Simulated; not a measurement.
# Screening in NaNbO3 (Lueshite)

How strongly does NaNbO3 (Lueshite) screen? Routes: perturbation theory, a sum over states and the RPA step of G0W0.

Main program and level: unnamed code; linear response on LDA, plane waves, PAW.

The database entry behind the starting cell is an old determination (1925), so it need not match the best structure at ambient conditions.

**1. The starting structure**

The structure is cubic, space group Pm-3m (No. 221). Conventional cell: a = 3.906 Å, b = 3.906 Å, c = 3.906 Å, α = 90.00°, β = 90.00°, γ = 90.00°. Nearest to Na lie 12 O at 2.76 Å. Nb has 6 O at 1.95 Å nearest. Nearest to O lie 2 Nb at 1.95 Å and 4 Na at 2.76 Å. Farther neighbours and most contacts between anions are not listed.

The cell and positions come from the Crystallography Open Database and are kept as given unless a step says otherwise. The default PAW set here is soft_1. Its files were made with PBE; for other functionals the partial waves and projectors stay those of PBE.

**2. Response to a homogeneous field**

The response to a uniform field gives ε∞, a yardstick for the screening that GW builds on its mesh.

This step: dielectric response by perturbation theory, LDA, plane waves, PAW.

Input file input.yaml:

```yaml
crystal:
  lattice:
    - [3.906, 0.0, 0.0]
    - [0.0, 3.906, 0.0]
    - [0.0, 0.0, 3.906]
  atoms:
    - { symbol: Na, position: [0.0, 0.0, 0.0] }
    - { symbol: Nb, position: [0.5, 0.5, 0.5] }
    - { symbol: O, position: [0.5, 0.5, 0.0] }
    - { symbol: O, position: [0.0, 0.5, 0.5] }
    - { symbol: O, position: [0.5, 0.0, 0.5] }
kpoints:
  mp_grid: { grid: [6, 6, 6] }
hamiltonian:
  xc: lda
  pseudopotentials: { kind: paw, paw: { folder: "./paw" } }
scf:
  occupations: { method: fixed }
dielectric: {}
```

Command:

```sh
dft run input.yaml --threads 3 --pin off --max-ram 92160MiB --backend cuda --events-out ev --progress --plain --runs-dir out --devices 1 --max-vram 13GiB
```

Numbers of over 12 decimals in the logs are rounded to 6 here.

The log of the run:

```text
Warning: <dir> the record states the generating functional pbe (its physics header spells it `PBE`), which answers neither for hamiltonian.xc's functional nor for the lda family's — results may be inconsistent (PPs are generated against a specific XC)
Warning: <dir> the record states the generating functional pbe (its physics header spells it `PBE`), which answers neither for hamiltonian.xc's functional nor for the lda family's — results may be inconsistent (PPs are generated against a specific XC)
Warning: <dir> the record states the generating functional pbe (its physics header spells it `PBE`), which answers neither for hamiltonian.xc's functional nor for the lda family's — results may be inconsistent (PPs are generated against a specific XC)
GPUs: using 1 of 1 available (devices: 1).
Engine: dft, x86_64-unknown-linux-gnu
Pseudopotentials: kind: paw
Pseudopotential: Na, paw, valence charge 9, recommended cutoff 420 eV (normal), <dir>
Pseudopotential: Nb, paw, valence charge 13, recommended cutoff 420 eV (normal), <dir>
Pseudopotential: O, paw, valence charge 6, recommended cutoff 420 eV (normal), <dir>
Functional definition: SPW92
  exchange = slater_x
  correlation = pw_c
device memory: the entry about to start is reckoned to put 1.3 GiB on a device that reports 75.2 GiB free (of which the cap on the GPU budget leaves the run 13.0 GiB)
GPU FFT provider: cuFFT
GPU libraries: cuBLAS 13.8.2, cuFFT 12.4.0, cuSOLVER 12.3.4
Crystal: 5 atoms, lattice volume = 59.593 Å³
Basis set: ecut = 420 eV, 1189 PW (Γ), exchange–correlation on 54×54×54 points (8 copies of the dense FFT grid, shifted against one another)
Bands: 25, of which v1, the nominal top of the filled ones, is band 20 counted from 1 (19 counted from 0)
Symmetry: 48 space group operations
k-points: 40 of 216 (irreducible under 8 space group operations, time reversal used)
Non-local potential: Na, projectors of the file, l = 0: 3, l = 1: 2, l = 2: 1
Non-local potential: Nb, projectors of the file, l = 0: 3, l = 1: 2, l = 2: 2, l = 3: 1
Non-local potential: O, projectors of the file, l = 0: 2, l = 1: 2, l = 2: 1
PAW form: soft (Blöchl's): semilocal exchange-correlation on the pseudo side does not see the compensation charge
PAW frozen core: Na, regenerated for the run's functional, and the local potential with it (the file was generated under x = pbe(κ = 0.804, μ = 0.219515), c = pbe(β = 0.066725))
PAW frozen core: Nb, regenerated for the run's functional, and the local potential with it (the file was generated under x = pbe(κ = 0.804, μ = 0.219515), c = pbe(β = 0.066725))
PAW frozen core: O, regenerated for the run's functional, and the local potential with it (the file was generated under x = pbe(κ = 0.804, μ = 0.219515), c = pbe(β = 0.066725))
PAW one-centre angular grid: Na, 110 points (default); XC on 64 Gauss nodes
PAW one-centre angular grid: Nb, 590 points (default); XC on 64 Gauss nodes
PAW one-centre angular grid: O, 110 points (default); XC on 64 Gauss nodes
Initial density: superposition of atomic densities (chi_scale 0.1, normalization cell, long waves kept (reshape's long-wave potential 0.01 eV rms))
Initial wavefunctions: pseudopotential atomic-orbital guess
GPU buffer pool allocated for 19683 grid points (all kernels)
GPU transforms: local potential and band sums: pruned to the plane-wave sphere, on 27×27×27
Functional: x = slater, c = lda
SCF iter   1: F=—  HF=-7581.367685 eV  |F-HF|=—  |Δ(HF+E_count)|=         —  Δρ=8.67e-2  dr2=4.07e0  ethr=3.10e-3  ⟨swp⟩=4.0  Hψ=4103  notcnv=0  defer=78
preconditioner: auto → Resta (q_TF=auto, 2.553 Å⁻¹)  ε∞=3.6  [insulator: Δε(μ)=3.125 eV  Ē_g=16.313 eV  n_scr=18 (ndim 8)  ℏωp=26.3 eV  f_vac=0.000  ε∞_Penn≈3.6]
SCF iter   2: F=—  HF=-7580.344833 eV  |F-HF|=—  |Δ(HF+E_count)|=    1.02e0  Δρ=4.33e-2  dr2=5.64e-1  ethr=3.10e-3  ⟨swp⟩=2.1  Hψ=2215  notcnv=0  defer=70
SCF iter   3: F=—  HF=-7580.211541 eV  |F-HF|=—  |Δ(HF+E_count)|=   1.33e-1  Δρ=1.82e-2  dr2=1.55e-1  ethr=1.41e-3  ⟨swp⟩=2.0  Hψ=1567  notcnv=0  defer=96
SCF iter   4: F=—  HF=-7580.173997 eV  |F-HF|=—  |Δ(HF+E_count)|=   3.75e-2  Δρ=3.67e-3  dr2=8.83e-3  ethr=3.89e-4  ⟨swp⟩=2.0  Hψ=1407  notcnv=0  defer=110
SCF iter   5: F=—  HF=-7580.171679 eV  |F-HF|=—  |Δ(HF+E_count)|=   2.32e-3  Δρ=1.21e-3  dr2=7.19e-4  ethr=2.21e-5  ⟨swp⟩=2.7  Hψ=1885  notcnv=0  defer=108
SCF iter   6: F=—  HF=-7580.171623 eV  |F-HF|=—  |Δ(HF+E_count)|=   5.57e-5  Δρ=2.17e-4  dr2=2.94e-5  ethr=1.80e-6  ⟨swp⟩=2.4  Hψ=1670  notcnv=0  defer=93
SCF iter   7: F=—  HF=-7580.171563 eV  |F-HF|=—  |Δ(HF+E_count)|=   6.07e-5  Δρ=4.52e-5  dr2=9.32e-7  ethr=7.35e-8  ⟨swp⟩=3.0  Hψ=1783  notcnv=0  defer=67
SCF iter   8: F=—  HF=-7580.171711 eV  |F-HF|=—  |Δ(HF+E_count)|=   1.49e-4  Δρ=6.06e-6  dr2=2.74e-8  ethr=2.33e-9  ⟨swp⟩=2.5  Hψ=1541  notcnv=0  defer=43
SCF iter   9: F=—  HF=-7580.171711 eV  |F-HF|=—  |Δ(HF+E_count)|=   1.69e-9  Δρ=1.06e-6  dr2=6.55e-10  ethr=6.84e-11  ⟨swp⟩=2.7  Hψ=1653  notcnv=0  defer=43
SCF iter  10: F=-7580.171711 eV  HF=-7580.171711 eV  |F-HF|=3.64e-12  |Δ(HF+E_count)|=  5.55e-11  Δρ=1.25e-7  dr2=6.26e-12  ethr=1.00e-12  ⟨swp⟩=8.4  Hψ=3239  notcnv=0
SCF 1 converged in 10 iterations: F = -7580.171711 eV  dr2 = 6.26e-12
  greatest PAW one-centre occupation: 0.999 electrons in one spin orbital (limit 2), on the Na atom at site 0 (counted from 0), in its partial waves of l = 0
the response reads at least the filled bands of the reference SCF and the lowest empty band at each k-point, and that SCF's band table does not vouch for those bands. The notice of the band table in this run's record says why
device memory: the entry about to start is reckoned to put 0.1 GiB on a device that reports 76.3 GiB free (of which the cap on the GPU budget leaves the run 13.0 GiB)
device memory: the entry about to start is reckoned to put 0.8 GiB on a device that reports 76.3 GiB free (of which the cap on the GPU budget leaves the run 13.0 GiB)
DFPT response loops at Γ: preconditioner auto → none (the input reference at scf.mixing.eps_inf says where Resta's filter doesn't serve); β = 0.50; Broyden in place of MSR1
── the response to a field inside a basis, on 8×8×8 k-points: an SCF that follows is theirs, and a resumed run solves both again ──
device memory: the entry about to start is reckoned to put 0.2 GiB on a device that reports 70.8 GiB free (of which the cap on the GPU budget leaves the run 13.0 GiB)
GPU FFT provider: cuFFT
GPU libraries: cuBLAS 13.8.2, cuFFT 12.4.0, cuSOLVER 12.3.4
Bands: 21, of which v1, the nominal top of the filled ones, is band 20 counted from 1 (19 counted from 0)
k-points: 20 of 512
Initial density: handed on by an earlier stage of this run
Initial wavefunctions: pseudopotential atomic-orbital guess (no wavefunctions were taken with the density)
GPU buffer pool allocated for 19683 grid points (all kernels)
GPU transforms: band sums: pruned to the plane-wave sphere, on 27×27×27
Eigensolver: Dense (20 Hₖ)
SCF iter   1: F=—  HF=-7580.173616 eV  |F-HF|=—  |Δ(HF+E_count)|=         —  Δρ=4.58e-4  dr2=2.28e-5  ethr=1.00e-1
preconditioner: auto → Resta (q_TF=auto, 2.553 Å⁻¹)  ε∞=5.3  [insulator: Δε(μ)=1.971 eV  Ē_g=12.703 eV  n_scr=18 (ndim 8)  ℏωp=26.3 eV  f_vac=0.033  ε∞_Penn≈5.3]
SCF iter   2: F=—  HF=-7580.173609 eV  |F-HF|=—  |Δ(HF+E_count)|=   6.68e-6  Δρ=2.15e-4  dr2=6.66e-6  ethr=5.71e-8
SCF iter   3: F=—  HF=-7580.173608 eV  |F-HF|=—  |Δ(HF+E_count)|=   1.16e-6  Δρ=7.32e-5  dr2=1.94e-6  ethr=1.67e-8
SCF iter   4: F=-7580.173607 eV  HF=-7580.173607 eV  |F-HF|=2.55e-8  |Δ(HF+E_count)|=   4.20e-7  Δρ=1.08e-5  dr2=4.63e-8  ethr=4.85e-9
SCF 1 converged in 4 iterations: F = -7580.173607 eV  dr2 = 4.63e-8
device memory: the entry about to start is reckoned to put 0.1 GiB on a device that reports 74.3 GiB free (of which the cap on the GPU budget leaves the run 13.0 GiB)
device memory: the entry about to start is reckoned to put 1.2 GiB on a device that reports 73.7 GiB free (of which the cap on the GPU budget leaves the run 12.9 GiB)
DFPT response loops at Γ: mixed as the last ones told, above
SCF converged after 10 iterations
Free energy (F): -7580.171711 eV
Harris-Foulkes:  -7580.171711 eV  (|F-HF|=3.64e-12)
Internal energy: -7580.171711 eV  (E = F + TS)
E sigma→0 (E₀):  -7580.171711 eV
Fermi energy:    7.396221 eV
--- Per-component energies (eV) ---
  E_band       = -372.507940
  E_kinetic    = 993.017971
  E_local      = -3196.814273  (includes V_loc(G=0)·N_el)
  E_nonlocal   = 534.671247
  E_hartree    = 1084.027526
  E_xc         = -413.533720
  E_vxc        = -520.794188  (∫ρ·V_xc dr)
  E_paw        = -3701.616776  (= ΣΔE_a)
  E_vpaw       = -350.646058  (= ΣTr[D̂ρ^β])
  E_aug_tail   = 0.002345  (compensation charges beyond the density's cutoff)
  E_ewald      = -2880.783380
  E_core_change = 0.857348  (= ΣΔE_core)
  E_smearing   = -0.000000  (= −TS)
  E_closure    = 0.000000  (closes the sum)
  Σ components = -7580.171711   (vs F -7580.171711, Δ=0.00e0)
--- Band table (eV; the first three rows and the last of 40) ---
  k-point 0: bands = [... 16 lower, 6.2182, 6.6487, 6.6487, 6.6487, 9.0746, 9.0746, 9.0746, 12.1185, ... 1 higher]
  k-point 1: bands = [... 16 lower, 5.8189, 6.1136, 6.5761, 6.5761, 9.0961, 9.9213, 9.9213, 12.6223, ... 1 higher]
  k-point 2: bands = [... 16 lower, 5.3870, 5.9127, 6.5588, 6.5588, 9.1396, 11.3062, 11.3062, 13.5771, ... 1 higher]
  k-point 39: bands = [... 16 lower, 2.7838, 7.3962, 7.3962, 7.3962, 13.2526, 13.2526, 13.2526, 14.5790, ... 1 higher]
--- Dielectric response (ions clamped): 3 representative field directions + reference, inside a basis on a mesh of 512 k-points (Σ response iterations 15) ---
  ε∞ (high-frequency dielectric tensor):
        6.019130     0.000000     0.000000
        0.000000     6.019130     0.000000
        0.000000     0.000000     6.019130
  Born effective charges Z* (e; rows j = field, columns β = displacement):
    site 0:
         1.12839    0.00000    0.00000
        -0.00000    1.12839    0.00000
        -0.00000    0.00000    1.12839
    site 1:
         9.37655    0.00000    0.00000
        -0.00000    9.37655    0.00000
         0.00000    0.00000    9.37655
    site 2:
        -1.67357    0.00000   -0.00000
        -0.00000   -1.67357   -0.00000
         0.00000    0.00000   -7.15781
    site 3:
        -7.15781   -0.00000    0.00000
        -0.00000   -1.67357    0.00000
         0.00000    0.00000   -1.67357
    site 4:
        -1.67357    0.00000    0.00000
         0.00000   -7.15781    0.00000
         0.00000    0.00000   -1.67357
  Z* charge neutrality: 4.204e-3 e pre-enforcement
  solved inside a basis spanned on kpoints, on 8×8×8 k-points, its susceptibility summed on 10×10×10: ε∞ is read to err by 2.2e-2, Z* by 5.5e-2 e (field_mesh: kpoints solves on kpoints); Z* is corrected for what the basis lacks
```

The job ended after 40 s (1 × NVIDIA H100 80GB HBM3 (shared by 6 runs) with 3 threads of AMD EPYC 7R13 (Zen 3), shared host; peak memory 1.2 GiB; 14 s of CPU time).

Reading the cycles: dr2 is the Hartree energy of the density residual (eV), the measure of convergence; HF is the Harris–Foulkes estimate of the energy, which meets the free energy F at convergence.

This step gave:

```yaml
stated_error_of_eps_infinity: 0.022
```

One over ε∞ averages 0.17, under the quarter of exact exchange in PBE0, which by this rule of thumb may open the gap too far.

High-frequency dielectric tensor:

```
6.02 0.00 0.00
0.00 6.02 0.00
0.00 0.00 6.02
```

Born effective charge (e), principal values of the symmetric part by kind of site:

```tsv
atom	atoms with these values	low	middle	high	mean
Na1	1	1.13	1.13	1.13	1.13
Nb2	1	9.38	9.38	9.38	9.38
O3	3	-7.16	-1.67	-1.67	-3.50
```

In full for Nb2:

```
9.38 0.00 0.00
0.00 9.38 0.00
0.00 0.00 9.38
```

**3. Independent-particle spectrum**

The independent-particle spectrum shows where the oscillator strength lies, before excitons and local fields.

This step: independent-particle optics on LDA, plane waves, PAW.

input.yaml: that of step 2 with these lines changed.

```diff
@@ -18,2 +18,4 @@
   occupations: { method: fixed }
-dielectric: {}
+  n_extra_bands: 40
+output:
+  optics: { e_range: [0, 25], de: 0.1, sigma: 0.2 }
```

The log of the run:

```text
[...]
GPUs: using 1 of 1 available (devices: 1).
[...]
GPU FFT provider: cuFFT
GPU libraries: cuBLAS 13.8.2, cuFFT 12.4.0, cuSOLVER 12.3.4
Crystal: 5 atoms, lattice volume = 59.593 Å³
Basis set: ecut = 420 eV, 1189 PW (Γ)
Bands: 60, of which v1, the nominal top of the filled ones, is band 20 counted from 1 (19 counted from 0)
Symmetry: 48 space group operations
[...]
k-points: 20 of 216
[...]
GPU buffer pool allocated for 19683 grid points (all kernels)
[...]
SCF iter   1: F=—  HF=-7581.367598 eV  |F-HF|=—  |Δ(HF+E_count)|=         —  Δρ=8.67e-2  dr2=4.07e0  ethr=3.10e-3  ⟨swp⟩=4.0  Hψ=4246  notcnv=0  defer=709
[...]
SCF iter  10: F=-7580.171713 eV  HF=-7580.171713 eV  |F-HF|=2.73e-12  |Δ(HF+E_count)|=  2.00e-11  Δρ=9.44e-8  dr2=2.41e-12  ethr=1.00e-12  ⟨swp⟩=12.3  Hψ=8520  notcnv=0
SCF 1 converged in 10 iterations: F = -7580.171713 eV  dr2 = 2.41e-12
[...]
Optics k sum: 0 of 20 k-points
Optics k sum: 1 of 20 k-points
[...]
Optics k sum: 20 of 20 k-points
[...]
SCF converged after 10 iterations
Free energy (F): -7580.171713 eV
[...]
Internal energy: -7580.171713 eV  (E = F + TS)
E sigma→0 (E₀):  -7580.171713 eV
Fermi energy:    7.396220 eV
[...]
--- Band table (eV; the first three rows and the last of 20) ---
  k-point 0: bands = [... 16 lower, 6.2182, 6.6487, 6.6487, 6.6487, 9.0746, 9.0746, 9.0746, 12.1185, ... 36 higher]
  k-point 1: bands = [... 16 lower, 5.8189, 6.1136, 6.5761, 6.5761, 9.0961, 9.9213, 9.9213, 12.6223, ... 36 higher]
  k-point 2: bands = [... 16 lower, 5.3870, 5.9127, 6.5588, 6.5588, 9.1396, 11.3062, 11.3062, 13.5771, ... 36 higher]
  k-point 19: bands = [... 16 lower, 2.7838, 7.3962, 7.3962, 7.3962, 13.2526, 13.2526, 13.2526, 14.5790, ... 36 higher]
```

Elapsed: 22 s, on 1 × NVIDIA H100 80GB HBM3 (shared by 6 runs) with 3 threads; peak memory 1.2 GiB; 24 s of CPU time.

This step gave:

| Item | Value |
| --- | --- |
| ε∞ without local fields (xx, yy, zz) | 6.195, 6.195, 6.195 |
| electrons in the f-sum (xx, yy, zz) | 25.30, 25.30, 25.30 |
| bands in the explicit sum (the static value is completed to all bands) | 60 |

The sum gives ε∞ = 6.20 without local fields.

(Part 1 of 2 ends here.)

[Paths, hosts, dates, memory and timing lines, banners, echoed tables and standing remarks are left out of the program output.]

[Logs are printed without paths, hosts, clocks, repeated set-up lines and the standing remarks that a program may print on its own settings, such as how far it seeks lower states.]

[Runs of the session that timed out or met a known fault of the program may be left out.]

[Cells called generated may have been cut or substituted from an entry of the Crystallography Open Database or the Materials Project.]

[Hosts, paths, dates, database ids (printed as entryN), source tags and the programs' standing remarks are cut or masked in the printed files.]
